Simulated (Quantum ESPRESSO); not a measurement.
# Angle-resolved view of the (001) face of hcp Zn (6-atom slab), part 2 of 6

How far below the vacuum do the levels of the (001) face of hcp Zn (6-atom slab) lie, and where along the normal do they sit?

Quantum ESPRESSO 7.5; DFT, PBEsol, plane waves, ultrasoft GBRV pseudopotentials, scalar-relativistic.

So far. Step 2 (The crystal that the slab is cut from): The run ends at a pressure of -5.38 GPa.

### Step 3. Relaxing the atoms

System of this step: Zn. The cell holds 6 atoms: 6 Zn. Cell: a = 2.670 Å, b = 2.670 Å, c = 25.415 Å, α = 90.0°, β = 90.0°, γ = 120.0°. It derives from Zn. How the cell was made: stoichiometric; both faces alike. Regions: L1, 1 atom (1 Zn); L2, 1 atom (1 Zn); L3, 1 atom (1 Zn); mid, 1 atom (1 Zn); rest, 2 atoms (2 Zn). Vacuum lies along c.

The cut or typed positions aren't at rest, and spectra shift with geometry, so the relaxation comes first. 2 atoms are held to stand for the bulk.

Input file relax.in:

```
&control
  calculation = 'relax'
  prefix = 'pes'
  outdir = './tmp'
  pseudo_dir = './pp'
  tprnfor = .true.
  nstep = 45
  forc_conv_thr = 0.00117
/
&system
  ibrav = 0
  nat = 6
  ntyp = 1
  ecutwfc = 40.0
  ecutrho = 200.0
  occupations = 'smearing'
  nbnd = 68
  smearing = 'fd'
  degauss = 0.00367
/
&electrons
  conv_thr = 3.6e-08
  mixing_beta = 0.3
  electron_maxstep = 120
  mixing_mode = 'local-TF'
/
&ions
/
ATOMIC_SPECIES
Zn 65.3800 zn_pbesol_v1.uspp.F.UPF
CELL_PARAMETERS angstrom
 2.670000000 0.000000000 0.000000000
 -1.335000000 2.312287828 0.000000000
 0.000000000 0.000000000 25.415000000
ATOMIC_POSITIONS crystal
Zn 0.333333333 0.666666667 0.744245524
Zn 0.666666667 0.333333333 0.646547315
Zn 0.333333333 0.666666667 0.548849105 0 0 0
Zn 0.666666667 0.333333333 0.451150895 0 0 0
Zn 0.333333333 0.666666667 0.353452685
Zn 0.666666667 0.333333333 0.255754476
K_POINTS automatic
12 12 1 0 0 0
```

Launch:

```sh
$ OMP_NUM_THREADS=1 mpirun -n 4 pw.x -nk 4 -in relax.in > relax.out
```

The log of the run:

```text
[banner, memory and clock lines left out]
Program PWSCF v.7.5 starts

          URL

     Message from routine setup:
     using ibrav=0 with symmetry is DISCOURAGED, use correct ibrav instead

     G-vector sticks info

     bravais-lattice index     =            0
     lattice parameter (alat)  =       5.0456  a.u.
     unit-cell volume          =    1058.8632 (a.u.)^3
     number of atoms/cell      =            6
     number of atomic types    =            1
     number of electrons       =       120.00
     number of Kohn-Sham states=           68
     kinetic-energy cutoff     =      40.0000  Ry
     charge density cutoff     =     200.0000  Ry
     scf convergence threshold =      3.6E-08
     mixing beta               =       0.3000
     number of iterations used =            8  local-TF  mixing
     energy convergence thresh.=      1.0E-04
     force convergence thresh. =      1.2E-03
     Exchange-correlation= SLA  PW   PSX  PSC
                           (   1   4  10   8   0   0   0)
     nstep                     =           45

     celldm(1)=   5.045569  celldm(2)=   0.000000  celldm(3)=   0.000000
     celldm(4)=   0.000000  celldm(5)=   0.000000  celldm(6)=   0.000000

     crystal axes: (cart. coord. in units of alat)
               a(1) = (   1.000000   0.000000   0.000000 )
               a(2) = (  -0.500000   0.866025   0.000000 )
               a(3) = (   0.000000   0.000000   9.518727 )

     reciprocal axes: (cart. coord. in units 2 pi/alat)
               b(1) = (  1.000000  0.577350 -0.000000 )
               b(2) = (  0.000000  1.154701  0.000000 )
               b(3) = (  0.000000 -0.000000  0.105056 )

     PseudoPot. # 1 for Zn read from file:
     ./pp/zn_pbesol_v1.uspp.F.UPF
     Pseudo is Ultrasoft, Zval = 20.0
     Generated by new atomic code, or converted to UPF format
     Using radial grid of  943 points,  6 beta functions with:
                l(1) =   0
                l(2) =   0
                l(3) =   1
                l(4) =   1
                l(5) =   2
                l(6) =   2
     Q(r) pseudized with  8 coefficients,  rinner =    1.100   1.100   1.100
                                                       1.100   1.100

     atomic species   valence    mass     pseudopotential
     Zn               20.00    65.38000     Zn( 1.00)

     12 Sym. Ops., with inversion, found

   Cartesian axes

     site n.     atom                  positions (alat units)
         1        Zn     tau(   1) = (  -0.0000000   0.5773503   7.0842697  )
         2        Zn     tau(   2) = (   0.5000000   0.2886751   6.1543071  )
         3        Zn     tau(   3) = (  -0.0000000   0.5773503   5.2243446  )
         4        Zn     tau(   4) = (   0.5000000   0.2886751   4.2943820  )
         5        Zn     tau(   5) = (  -0.0000000   0.5773503   3.3644195  )
         6        Zn     tau(   6) = (   0.5000000   0.2886751   2.4344569  )

     number of k points=    19  Fermi-Dirac smearing, width (Ry)=  0.0037
                       cart. coord. in units 2pi/alat
        k(    1) = (   0.0000000   0.0000000   0.0000000), wk =   0.0138889
        k(    2) = (   0.0000000   0.0962250   0.0000000), wk =   0.0833333
        k(    3) = (   0.0000000   0.1924501   0.0000000), wk =   0.0833333
        k(    4) = (   0.0000000   0.2886751   0.0000000), wk =   0.0833333
        k(    5) = (   0.0000000   0.3849002   0.0000000), wk =   0.0833333
        k(    6) = (   0.0000000   0.4811252   0.0000000), wk =   0.0833333
        k(    7) = (   0.0000000  -0.5773503   0.0000000), wk =   0.0416667
        k(    8) = (   0.0833333   0.1443376   0.0000000), wk =   0.0833333
        k(    9) = (   0.0833333   0.2405626   0.0000000), wk =   0.1666667
        k(   10) = (   0.0833333   0.3367877   0.0000000), wk =   0.1666667
        k(   11) = (   0.0833333   0.4330127   0.0000000), wk =   0.1666667
        k(   12) = (   0.0833333   0.5292377   0.0000000), wk =   0.1666667
        k(   13) = (   0.1666667   0.2886751   0.0000000), wk =   0.0833333
        k(   14) = (   0.1666667   0.3849002   0.0000000), wk =   0.1666667
        k(   15) = (   0.1666667   0.4811252   0.0000000), wk =   0.1666667
        k(   16) = (   0.1666667   0.5773503   0.0000000), wk =   0.0833333
        k(   17) = (   0.2500000   0.4330127   0.0000000), wk =   0.0833333
        k(   18) = (   0.2500000   0.5292377   0.0000000), wk =   0.1666667
        k(   19) = (   0.3333333   0.5773503   0.0000000), wk =   0.0277778

     Dense  grid:    50593 G-vectors     FFT dimensions: (  24,  24, 225)

     Smooth grid:    36187 G-vectors     FFT dimensions: (  24,  24, 200)

     Initial potential from superposition of free atoms

     starting charge     119.9992, renormalised to     120.0000

     negative rho (up, down):  4.164E-04 0.000E+00
     Starting wfcs are   78 randomized atomic wfcs

     per-process dynamical memory:    63.9 Mb

     Self-consistent Calculation

     iteration #  1     ecut=    40.00 Ry     beta= 0.30
     Davidson diagonalization with overlap
     ethr =  1.00E-02,  avg # of iterations =  3.8

     Threshold (ethr) on eigenvalues was too large:
     Diagonalizing with lowered threshold

     Davidson diagonalization with overlap
     ethr =  1.67E-04,  avg # of iterations =  3.3

     negative rho (up, down):  4.252E-04 0.000E+00

     total energy              =   -2767.42192823 Ry
     estimated scf accuracy    <       0.20227203 Ry

     iteration #  2     ecut=    40.00 Ry     beta= 0.30
     Davidson diagonalization with overlap
     ethr =  1.69E-04,  avg # of iterations =  1.0

     negative rho (up, down):  4.540E-04 0.000E+00

     total energy              =   -2767.39760442 Ry
     estimated scf accuracy    <       0.08173464 Ry

     iteration #  3     ecut=    40.00 Ry     beta= 0.30
     Davidson diagonalization with overlap
     ethr =  6.81E-05,  avg # of iterations =  2.0

     negative rho (up, down):  4.190E-04 0.000E+00

     total energy              =   -2767.40618291 Ry
     estimated scf accuracy    <       0.00870623 Ry

     iteration #  4     ecut=    40.00 Ry     beta= 0.30
     Davidson diagonalization with overlap
     ethr =  7.26E-06,  avg # of iterations =  2.8

     negative rho (up, down):  3.835E-04 0.000E+00

     total energy              =   -2767.40634212 Ry
     estimated scf accuracy    <       0.00038623 Ry

     iteration #  5     ecut=    40.00 Ry     beta= 0.30
     Davidson diagonalization with overlap
     ethr =  3.22E-07,  avg # of iterations =  2.2

     negative rho (up, down):  3.588E-04 0.000E+00

[...]
XML data file
     NEW-OLD atomic charge density approx. for the potential

[...]
per-process dynamical memory:    81.1 Mb

     Self-consistent Calculation

[...]
Threshold (ethr) on eigenvalues was too large:
     Diagonalizing with lowered threshold

[...]
total energy              =   
[... cut ...]
 -74.3891 -74.3891
[...]
the Fermi energy is     6.1426 ev

!    total energy              =   -2767.40826057 Ry
[...]
smearing contrib. (-TS)   =      -0.00087418 Ry
     internal energy E=F+TS    =   -2767.40738639 Ry

     The total energy is F=E-TS. E is the sum of the following terms:
     one-electron contribution =  -14594.77079621 Ry
     hartree contribution      =    7307.60472357 Ry
     xc contribution           =    -250.21867518 Ry
     ewald contribution        =    4769.97736143 Ry

     convergence has been achieved in   9 iterations

     Forces acting on atoms (cartesian axes, Ry/au):

     atom    1 type  1   force =    -0.00000000   -0.00000000    0.00185678
     atom    2 type  1   force =    -0.00000000   -0.00000000   -0.00666871
     atom    3 type  1   force =     0.00000000    0.00000000   -0.00271407
     atom    4 type  1   force =    -0.00000000    0.00000000    0.00271407
     atom    5 type  1   force =    -0.00000000   -0.00000000    0.00666871
     atom    6 type  1   force =     0.00000000   -0.00000000   -0.00185678

     Total force =     0.009790     Total SCF correction =     0.000221
     Energy error            =      2.3E-04 Ry
     Gradient error          =      6.7E-03 Ry/Bohr

     number of scf cycles    =  11
     number of bfgs steps    =  10

     energy             old  =   -2767.4080335506 Ry
     energy             new  =   -2767.4082605664 Ry

     CASE: energy            _new < energy            _old

     new trust radius        =       0.0879096521 bohr
     new conv_thr            =       0.0000000008 Ry

ATOMIC_POSITIONS (crystal)
Zn               0.3333333330        0.6666666670        0.7351695757
Zn               0.6666666670        0.3333333330        0.6434296775
Zn               0.3333333330        0.6666666670        0.5488491050    0   0   0
Zn               0.6666666670        0.3333333330        0.4511508950    0   0   0
Zn               0.3333333330        0.6666666670        0.3565703225
Zn               0.6666666670        0.3333333330        0.2648304243

     XML data file
     NEW-OLD atomic charge density approx. for the potential

[...]
per-process dynamical memory:    81.1 Mb

     Self-consistent Calculation

[...]
Threshold (ethr) on eigenvalues was too large:
     Diagonalizing with lowered threshold

[...]
total energy              =   -2767.40843866 Ry
[...]
iteration #  2     ecut=    40.00 Ry     beta= 0.30
     Davidson diagonalization with overlap
     ethr =  8.73E-08,  avg # of iterations =  1.0

     negative rho (up, down):  4.965E-04 0.000E+00

     total energy              =   -2767.40843329 Ry
     estimated scf accuracy    <       0.00005946 Ry

     iteration #  3     ecut=    40.00 Ry     beta= 0.30
     Davidson diagonalization with overlap
     ethr =  4.95E-08,  avg # of iterations =  2.0

     negative rho (up, down):  4.874E-04 0.000E+00

     total energy              =   -2767.40843693 Ry
     estimated scf accuracy    <       0.00000696 Ry

     iteration #  4     ecut=    40.00 Ry     beta= 0.30
     Davidson diagonalization with overlap
     ethr =  5.80E-09,  avg # of iterations =  2.1

     negative rho (up, down):  4.713E-04 0.000E+00

     total energy              =   -2767.40843867 Ry
     estimated scf accuracy    <       0.00000113 Ry

     iteration #  5     ecut=    40.00 Ry     beta= 0.30
     Davidson diagonalization with overlap
     ethr =  9.43E-10,  avg # of iterations =  2.1

     negative rho (up, down):  4.622E-04 0.000E+00

     total energy              =   -2767.40843913 Ry
     estimated scf accuracy    <       0.00000031 Ry

     iteration #  6     ecut=    40.00 Ry     beta= 0.30
     Davidson diagonalization with overlap
     ethr =  2.62E-10,  avg # of iterations =  2.0

     negative rho (up, down):  4.582E-04 0.000E+00

     total energy              =   -2767.40843926 Ry
     estimated scf accuracy    <       0.00000002 Ry

     iteration #  7     ecut=    40.00 Ry     beta= 0.30
     Davidson diagonalization with overlap
     ethr =  1.48E-11,  avg # of iterations =  2.1

     negative rho (up, down):  4.553E-04 0.000E+00

     total energy              =   -2767.40843929 Ry
     estimated scf accuracy    <          4.4E-09 Ry

     iteration #  8     ecut=    40.00 Ry     beta= 0.30
     Davidson diagonalization with overlap
     ethr =  3.68E-12,  avg # of iterations =  2.0

     negative rho (up, down):  4.531E-04 0.000E+00

     total energy              =   -2767.40843933 Ry
     estimated scf accuracy    <          1.5E-09 Ry

     iteration #  9     ecut=    40.00 Ry     beta= 0.30
     Davidson diagonalization with overlap
     ethr =  1.28E-12,  avg # of iterations =  2.0

     negative rho (up, down):  4.491E-04 0.000E+00

     End of self-consistent calculation

[...]
k = 0.0000-0.5774 0.0000 (  4546 PWs)   bands (ev):

[...]
k = 0.0833 0.5292 0.0000 (  4539 PWs)   bands (ev):

  -120.3490-120.3490-120.2734-120.2732-120.0909-120.0909 -74.6738 -74.6738
[...]
8.6640   9.9450  10.1407  12.0049

          k = 0.1667 0.2887 0.0000 (  4529 PWs)   bands (ev):

  -120.3500-120.3500-120.2744-120.2741-120.0919-120.0919 -74.6632 -74.6632
[...]
12.0781  13.0169  13.3287  13.4909

          k = 0.1667 0.3849 0.0000 (  4553 PWs)   bands (ev):

  -120.3494-120.3494-120.2738-120.2736-120.0913-120.0913 -74.6679 -74.6679
[...]
11.0361  11.5175  12.0940  12.1614

          k = 0.1667 0.4811 0.0000 (  4546 PWs)   bands (ev):

  -120.3490-120.3490-120.2734-120.2732-120.0909-120.0909 -74.6713 -74.6713
[...]
9.4205  10.5651  11.0545  11.5009

          k = 0.1667 0.5774 0.0000 (  4549 PWs)   bands (ev):

  -120.3489-120.3489-120.2732-120.2731-120.0908-120.0908 -74.6726 -74.6726
[...]
8.9310   9.6028  11.0271  11.2840

          k = 0.2500 0.4330 0.0000 (  4553 PWs)   bands (ev):

  -120.3490-120.3490-120.2734-120.2732-120.0909-120.0909 -74.6697 -74.6697
[...]
9.5599  10.1506  10.4151  10.8134

          k = 0.2500 0.5292 0.0000 (  4547 PWs)   bands (ev):

  -120.3488-120.3488-120.2731-120.2730-120.0907-120.0907 -74.6700 -74.6700
[...]
4.9377   5.8790   6.1700   6.3960   7.5963   7.6699   8.4754   8.5858
     8.9423   9.0171   9.8699   9.9049

          k = 0.3333 0.5774 0.0000 (  4551 PWs)   bands (ev):

  -120.3487-120.3487-120.2730-120.2730-120.0906-120.0906 -74.6668 -74.6668
   -74.6667 -74.6667 -74.6608 -74.6608 -74.5915 -74.5912 -74.5912 -74.5901
   -74.5860 -74.5860 -74.4147 -74.4147 -74.4043 -74.4043 -74.4043 -74.4043
    -2.0658  -2.0130  -1.9733  -1.9733  -1.9365  -1.9365  -1.8724  -1.8724
    -1.8614  -1.8275  -1.7809  -1.6853  -1.6853  -1.5958  -1.5958  -1.4904
    -1.4857  -1.4026  -1.3968  -1.3968  -1.3910  -1.3753  -1.2386  -1.2053
    -1.1419  -1.1419  -1.0806  -1.0806  -1.0166  -1.0166   5.9125   5.9125
     6.1201   6.2375   6.2375   6.5409   6.9963   6.9963   7.4380   8.4659
     8.4664   8.4664   9.6983   9.7280

     the Fermi energy is     6.1243 ev

!    total energy              =   -2767.40843936 Ry
     estimated scf accuracy    <          4.0E-10 Ry
     smearing contrib. (-TS)   =      -0.00080622 Ry
     internal energy E=F+TS    =   -2767.40763314 Ry

     The total energy is F=E-TS. E is the sum of the following terms:
     one-electron contribution =  -14818.06685426 Ry
     hartree contribution
```

The job ended after 24 min (4 MPI ranks of Intel Xeon at 2.50GHz (Skylake/Cascade Lake), shared host; 80 min of CPU time).

The steps of the relaxation:

| step | energy less that of the first step (eV) | largest force (eV/Å) |
| --- | --- | --- |
| 1 | 0.0000 | 0.1228 |
| 2 | -0.0006 | 0.1236 |
| 3 | -0.0013 | 0.1187 |
| 4 | -0.0023 | 0.1143 |
| 5 | -0.0038 | 0.1078 |
| 6 | -0.0059 | 0.1000 |
| 7 | -0.0088 | 0.0875 |
| 8 | -0.0127 | 0.0719 |
| 9 | -0.0175 | 0.1005 |
| 10 | -0.0225 | 0.1356 |
| 11 | -0.0256 | 0.1715 |
| 12 | -0.0280 | 0.1916 |
| 13 | -0.0306 | 0.1802 |
| 14 | -0.0361 | 0.1867 |
| 15 | -0.0404 | 0.2492 |
| 16 | -0.0406 | 0.2510 |

The atoms that moved most (Å):

| atom | dx | dy | dz | length |
| --- | --- | --- | --- | --- |
| Zn6 | 0.000 | 0.000 | 0.273 | 0.273 |
| Zn1 | 0.000 | 0.000 | -0.273 | 0.273 |
| Zn5 | 0.000 | 0.000 | 0.165 | 0.165 |
| Zn2 | 0.000 | 0.000 | -0.165 | 0.165 |

Numbers from this step:

```yaml
free_energy: -37652.5226 eV
fermi_energy: 6.085 eV
```

The relaxation ends 6.8 meV an atom lower, with a reported largest force of 0.25 eV/Å.

(Part 2 of 6 ends here.)

[Logs are printed without paths, hosts, clocks, repeated set-up lines and the standing remarks that a program may print on its own settings, such as how far it seeks lower states.]

[Hosts, paths, dates, database ids (printed as entryN), source tags and the programs' standing remarks are cut or masked in the printed files.]

[Maps of the electrostatic potential energy from the unnamed code leave out the sawtooth potential of an applied field or a dipole correction, so their vacuum need not be flat; work functions include it.]
